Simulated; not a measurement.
## KFeO2: which magnetic order is lowest

Aim: find out whether KFeO2 carries moments, and which collinear order costs least.

Program: an electronic-structure code. Level of theory: PBEsol; plane-wave spin-polarised DFT, collinear, default PAW files, self-consistent single point. Results are calculated unless marked as measured.

Report form: the programs' logs are mostly left out.

In doubt: couplings from runs with rigid moments are approximate, which bears on exchange couplings and what follows from them.

**1. Starting point**

It takes space group C2/m (No. 12, monoclinic). Conventional cell: a = 12.801 Å, b = 3.171 Å, c = 8.241 Å, α = 90.00°, β = 128.07°, γ = 90.00°. K has 6 O at 2.58 to 3.01 Å nearest. Nearest to Fe lie 4 O at 1.89 to 1.92 Å. Nearest to O lie 2 Fe at 1.89 Å and 2 K at 2.58 Å. O has 2 Fe at 1.92 Å and 4 K at 2.84 to 3.01 Å nearest. Farther neighbours and most contacts between anions are not listed.

**2. Order 1, typed as ferro ++**

The density is converged from the given moments; the state reached depends on that start.

All moments start parallel, the simplest order.

input.yaml

```yaml
crystal:
  lattice:
    - [6.4005997694, -1.5856345789, 0.0]
    - [6.4005997694, 1.5856345789, 0.0]
    - [-5.0818278222, 0.0, 6.4870742707]
  atoms:
    - { symbol: K, position: [0.16768155, 0.16768155, 0.68648942] }
    - { symbol: K, position: [0.83231845, 0.83231845, 0.31351058] }
    - { symbol: Fe, position: [0.02361265, 0.02361265, 0.18213142], spin: 4.0 }
    - { symbol: Fe, position: [0.97638735, 0.97638735, 0.81786858], spin: 4.0 }
    - { symbol: O, position: [0.13081409, 0.13081409, 0.09637723] }
    - { symbol: O, position: [0.46322241, 0.46322241, 0.67566233] }
    - { symbol: O, position: [0.53677759, 0.53677759, 0.32433767] }
    - { symbol: O, position: [0.86918591, 0.86918591, 0.90362277] }
magnetization:
  spin_polarized: true
kpoints:
  mp_grid: { grid: [10, 10, 6] }
hamiltonian:
  xc: pbesol
scf:
  occupations: { method: fermi_dirac, width: 0.1 }
  lower_state_search: "off"
checkpoint:
  write: ground.run
  compress: false
  write_wavefunctions: false
  write_every: 100000
output:
  write_density: true
  write_potential: true
  elf: true
  volumetric_format: npy
```

Run with:

```bash
> dft run input.yaml --threads 4 --pin off --max-ram 8192MiB --backend cpu --events-out ev --progress --plain --runs-dir out
```

The job ended after 55 s (4 threads of Arm Neoverse V2, shared host; peak memory 1.5 GiB; 3.5 min of CPU time).

Site moment by atom:

```csv
atom,site moment (μB)
K1,0.01
K2,0.01
Fe3,3.46
Fe4,3.46
O5,0.42
O6,0.32
O7,0.32
O8,0.42
```

The run ends ferromagnetic, with moments up to 3.46 μB.

Spin density in the ac plane of the conventional cell at fractional y = 0.000, with atoms of K and Fe and O within 0.2 Å of it.

Ten even steps from '0' (0.0 e/Å³) to '9' (7.6 e/Å³), each cell a mean:
```
000000000000000000000000000000000000
000000000000000000000000000000000000
310000000000000000000000000000000003
510000000000000000000000000000000049
200000000000000000000000000000000178
000000000000000000000000000000000132
000000000000000000000000000000000000
000000000000000000000000000000000000
000000000000000000000000000000000000
000000000000000000000000000000000000
000000000000000000000000000000000000
000000000000000000000000000000000000
000000000000000000000000000000000000
000000000000000000000000000000000000
000000000000000000000000000000000000
000000000000000000000000000000000000
011000000000000000000000000000000000
253000000000000000000000000000000000
893000000000000000000000000000000001
740000000000000000000000000000000003
100000000000000000000000000000000001
000000000000000000000000000000000000
000000000000000000000000000000000000
```
Columns run along a (12.8 Å), rows up along c (8.2 Å), edges of the conventional cell, whose origin can differ from the input's. Atoms in or near the plane, at fractional coordinates: K at (0.17, 0.69), K at (0.83, 0.31), Fe at (0.02, 0.18), Fe at (0.98, 0.82), O at (0.13, 0.10), O at (0.46, 0.68), O at (0.54, 0.32), O at (0.87, 0.90).

Valence density in the ac plane of the conventional cell at fractional y = 0.000, with atoms of K and Fe and O within 0.2 Å of it. It is the smooth field of the valence electrons, not physical close to the nuclei.

Ten steps, logarithmic in the rise over the least value, from '0' (0 e/Å³) to '9' (28 e/Å³), each cell a mean:
```
123210000000000000000000000001355421
442100000000000000000000000002566423
862000000000000000000000000014665347
851000112100000001111000000024553489
730001343210000012321000000123322699
310024554200000135531000000011113676
000145654100001366521000000000012442
000355552000013576410000000000001110
001355431000013564200000000000000000
001343210000013432000000000000000000
001121000000011110000000000000000000
000000000000000000000110000000001100
000000000000000000012221000000222200
000000000000000000245421000012444200
000100000000000002466420000035554200
012210000000000013676310000245653100
256411000000000024654100001355541001
788522221000000123431000001355320003
997334431000000012210000001232100026
984356531000000001000000000110000147
643566520000000000000000000000000146
223565310000000000000000000000001233
123442100000000000000000000000123321
```
Columns run along a (12.8 Å), rows up along c (8.2 Å), edges of the conventional cell, whose origin can differ from the input's. Atoms in or near the plane, at fractional coordinates: K at (0.17, 0.69), K at (0.83, 0.31), Fe at (0.02, 0.18), Fe at (0.98, 0.82), O at (0.13, 0.10), O at (0.46, 0.68), O at (0.54, 0.32), O at (0.87, 0.90).

ELF in the ac plane of the conventional cell at fractional y = 0.000, with atoms of K and Fe and O within 0.2 Å of it. It is the smooth field of the valence electrons, not physical close to the nuclei.

Ten even steps from '0' (0.00) to '9' (0.86), each cell a mean:
```
124664200000000000000000000026888862
332221000000000000000000000158866742
642100023200000001122100000379767535
842101478520000013454310000489886369
621016999720000247886410001489852588
210169999720002588997300000366522565
100599799610025876885100000133112331
003898898300158857973000000011111111
015999985001379889840000000000111100
026999841002579997410000000000000000
015665200002578863000111100000000000
001110000001344310024665310000123320
000000000000000001478986310003688740
000011100000000014899986200048999830
001111100000000037977974100489899710
112211121000000269757852002798798400
245422453100000489888620004998995101
587425786200002589885200015999961012
896368996200002567642000014898510125
863587996100001233210000002563101136
434756984100000111000000000110011135
137878862000000000000000000000134322
147898620000000000000000000002578742
```
Columns run along a (12.8 Å), rows up along c (8.2 Å), edges of the conventional cell, whose origin can differ from the input's. Atoms in or near the plane, at fractional coordinates: K at (0.17, 0.69), K at (0.83, 0.31), Fe at (0.02, 0.18), Fe at (0.98, 0.82), O at (0.13, 0.10), O at (0.46, 0.68), O at (0.54, 0.32), O at (0.87, 0.90).

**3. Start 2: antiferro +−**

Now an order with opposed moments, at the same cutoff and smearing.

Changes to input.yaml since step 2:

```diff
@@ -9,3 +9,3 @@
     - { symbol: Fe, position: [0.02361265, 0.02361265, 0.18213142], spin: 4.0 }
-    - { symbol: Fe, position: [0.97638735, 0.97638735, 0.81786858], spin: 4.0 }
+    - { symbol: Fe, position: [0.97638735, 0.97638735, 0.81786858], spin: -4.0 }
     - { symbol: O, position: [0.13081409, 0.13081409, 0.09637723] }
@@ -28,6 +28 @@
   write_every: 100000
-output:
-  write_density: true
-  write_potential: true
-  elf: true
-  volumetric_format: npy
```

It took 70 s on 4 threads; peak memory 1.6 GiB; 4.6 min of CPU time.

Site moment by atom:

```csv
atom,site moment (μB)
K1,0.00
K2,0.00
Fe3,3.39
Fe4,-3.39
O5,0.00
O6,-0.32
O7,0.32
O8,0.00
```

The run ends antiferromagnetic, with moments up to 3.39 μB, 51.7 meV an atom below the first run in free energy.

**4. Order 3, typed as antiferro q=(0,1/2,0) +−+−**

Wavevectors q are in fractions of the reciprocal vectors of the first cell as typed.

This order needs a doubled cell of 16 atoms.

input.yaml

```yaml
crystal:
  lattice:
    - [6.4005997694, -1.5856345789, 0.0]
    - [12.8011995388, 3.1712691578, 0.0]
    - [-5.0818278222, 0.0, 6.4870742707]
  atoms:
    - { symbol: K, position: [0.16768155, 0.083840775, 0.68648942] }
    - { symbol: K, position: [0.16768155, 0.583840775, 0.68648942] }
    - { symbol: K, position: [0.83231845, 0.416159225, 0.31351058] }
    - { symbol: K, position: [0.83231845, 0.916159225, 0.31351058] }
    - { symbol: Fe, position: [0.02361265, 0.011806325, 0.18213142], spin: 4.0 }
    - { symbol: Fe, position: [0.02361265, 0.511806325, 0.18213142], spin: -4.0 }
    - { symbol: Fe, position: [0.97638735, 0.488193675, 0.81786858], spin: 4.0 }
    - { symbol: Fe, position: [0.97638735, 0.988193675, 0.81786858], spin: -4.0 }
    - { symbol: O, position: [0.13081409, 0.065407045, 0.09637723] }
    - { symbol: O, position: [0.13081409, 0.565407045, 0.09637723] }
    - { symbol: O, position: [0.46322241, 0.231611205, 0.67566233] }
    - { symbol: O, position: [0.46322241, 0.731611205, 0.67566233] }
    - { symbol: O, position: [0.53677759, 0.268388795, 0.32433767] }
    - { symbol: O, position: [0.53677759, 0.768388795, 0.32433767] }
    - { symbol: O, position: [0.86918591, 0.434592955, 0.90362277] }
    - { symbol: O, position: [0.86918591, 0.934592955, 0.90362277] }
magnetization:
  spin_polarized: true
kpoints:
  mp_grid: { grid: [10, 5, 6] }
hamiltonian:
  xc: pbesol
scf:
  occupations: { method: fermi_dirac, width: 0.1 }
  lower_state_search: "off"
checkpoint:
  write: ground.run
  compress: false
  write_wavefunctions: false
  write_every: 100000
```

It took 0.02 s on 4 threads; peak memory 0.041 GiB.

The input was rejected at the start.

The program's message: “Error: lattice basis is severely non-reduced: shortest translation is 6.3425 Å, but the {-1,0,1}³ search on the as-given basis sees 6.5941 Å — symmetry detection works on the as-given basis, and so do …”

**5. Start 4: antiferro q=(1/2,1/2,0) +−−+**

A self-consistent run from these starting moments shows which magnetic state they lead to.

The cell is doubled to 16 atoms to hold this order.

input.yaml

```yaml
crystal:
  lattice:
    - [12.8011995388, -3.1712691578, 0.0]
    - [12.8011995388, 0.0, 0.0]
    - [-5.0818278222, 0.0, 6.4870742707]
  atoms:
    - { symbol: K, position: [0.0, 0.16768155, 0.68648942] }
    - { symbol: K, position: [0.5, 0.16768155, 0.68648942] }
    - { symbol: K, position: [0.0, 0.83231845, 0.31351058] }
    - { symbol: K, position: [0.5, 0.83231845, 0.31351058] }
    - { symbol: Fe, position: [0.0, 0.02361265, 0.18213142], spin: 4.0 }
    - { symbol: Fe, position: [0.5, 0.02361265, 0.18213142], spin: -4.0 }
    - { symbol: Fe, position: [0.0, 0.97638735, 0.81786858], spin: -4.0 }
    - { symbol: Fe, position: [0.5, 0.97638735, 0.81786858], spin: 4.0 }
    - { symbol: O, position: [0.0, 0.13081409, 0.09637723] }
    - { symbol: O, position: [0.5, 0.13081409, 0.09637723] }
    - { symbol: O, position: [0.0, 0.46322241, 0.67566233] }
    - { symbol: O, position: [0.5, 0.46322241, 0.67566233] }
    - { symbol: O, position: [0.0, 0.53677759, 0.32433767] }
    - { symbol: O, position: [0.5, 0.53677759, 0.32433767] }
    - { symbol: O, position: [0.0, 0.86918591, 0.90362277] }
    - { symbol: O, position: [0.5, 0.86918591, 0.90362277] }
magnetization:
  spin_polarized: true
kpoints:
  mp_grid: { grid: [5, 10, 6] }
hamiltonian:
  xc: pbesol
scf:
  occupations: { method: fermi_dirac, width: 0.1 }
  lower_state_search: "off"
checkpoint:
  write: ground.run
  compress: false
  write_wavefunctions: false
  write_every: 100000
```

Run time: 56 s. Hardware: 4 threads; peak memory 2.8 GiB.

The run ends antiferromagnetic, with moments up to 3.39 μB, 51.6 meV an atom below the first run in free energy.

**6. Energies of the orders**

Lowest of the starts tried; no proof of the ground state. Ranking, by row:

```csv
typed order,final state,order kept,energy over the lowest (meV an atom),energy (meV a magnetic atom),largest moment (μB),net moment (μB a cell),atoms
antiferro +-,antiferromagnetic,yes,0,0,3.385,0,8
"antiferro q=(1/2,1/2,0) +--+",antiferromagnetic,yes,0.132,0.529,3.385,0,16
ferro ++,ferromagnetic,yes,51.69,206.8,3.459,9.733,8
```

**7. Check by the couplings**

Couplings from a run on the lowest state (rigid moments), the nearest shells, then any above a tenth of the largest J:

```csv
pair,distance (Å),mean J (meV),range within the shell (meV)
Fe–Fe,2.67,-108,0
Fe–Fe,3.17,-92.2,0
Fe–Fe,4.15,0.912,0
Fe–Fe,5.11,-0.0566,0
Fe–Fe,5.63,-0.496,0
Fe–Fe,5.89,-0.00388,0
Fe–Fe,6.34,4.35,0
Fe–Fe,6.46,-0.0729,0
```

With E = −Σ J e·e over ordered pairs, summed pair by pair out to 11.88 Å, the orders cost (meV a magnetic atom):

```csv
typed order,self-consistent,from the couplings
antiferro +-,0.0,0.0
"antiferro q=(1/2,1/2,0) +--+",0.5,0.7
ferro ++,206.8,214.9
```

**8. What came out**

- lowest state found: antiferromagnetic (typed antiferro +−)
- largest site moment in that state: 3.39 μB
- net moment a cell in that state: 0 μB
- next state: antiferromagnetic, 0.529 meV a magnetic atom higher

What this shows: Of the runs that finished, the antiferromagnetic state from the start «antiferro +−» lies lowest, with moments up to 3.39 μB, 0.53 meV a magnetic atom below the next, another antiferromagnetic state. The two lowest states lie so close that the mesh, the functional or spin–orbit coupling could swap them. The moments on Fe change by no more than 3 % between the orders, so they keep their size. A coupling run on the lowest state with moments reads a negative rotation (-742 meV a cell at q = (0.00, -0.50, 0.00) of its cell, a point of a coarse mesh), so another order, collinear or not, may lie lower; for orders in the ranking the self-consistent energies outweigh this reading. The couplings rank the orders as the self-consistent runs do; the largest miss is 8.13 meV, on an order at 207 meV. Not in the ranking, since the run did not finish: «antiferro q=(0,1/2,0) +−+−».

To bear in mind: Only free energies at a smearing of 0.1 eV are compared; with states at the Fermi level the differences shift at zero width. Only 3 distinct end states were reached, which is no proof of the ground state: further patterns and wavevectors are not in the ranking. The cell is a computed entry of a database, at its computed volume; whether it is the phase that this substance takes at low temperature was not checked, so the results belong to this structure alone. The program's own search for lower states was off in the run that this rests on.

[Logs and program files are shortened in this print: banners, set-up blocks, solver, clock and traceback lines can be left out without a mark of their own.]

[Logs are printed without paths, hosts, clocks, repeated set-up lines and the standing remarks that a program may print on its own settings, such as how far it seeks lower states.]

[Hosts, paths, dates, database ids (printed as entryN), source tags and the programs' standing remarks are cut or masked in the printed files.]

[Where a cell is said to come from a database of computed structures, the database is the Materials Project.]
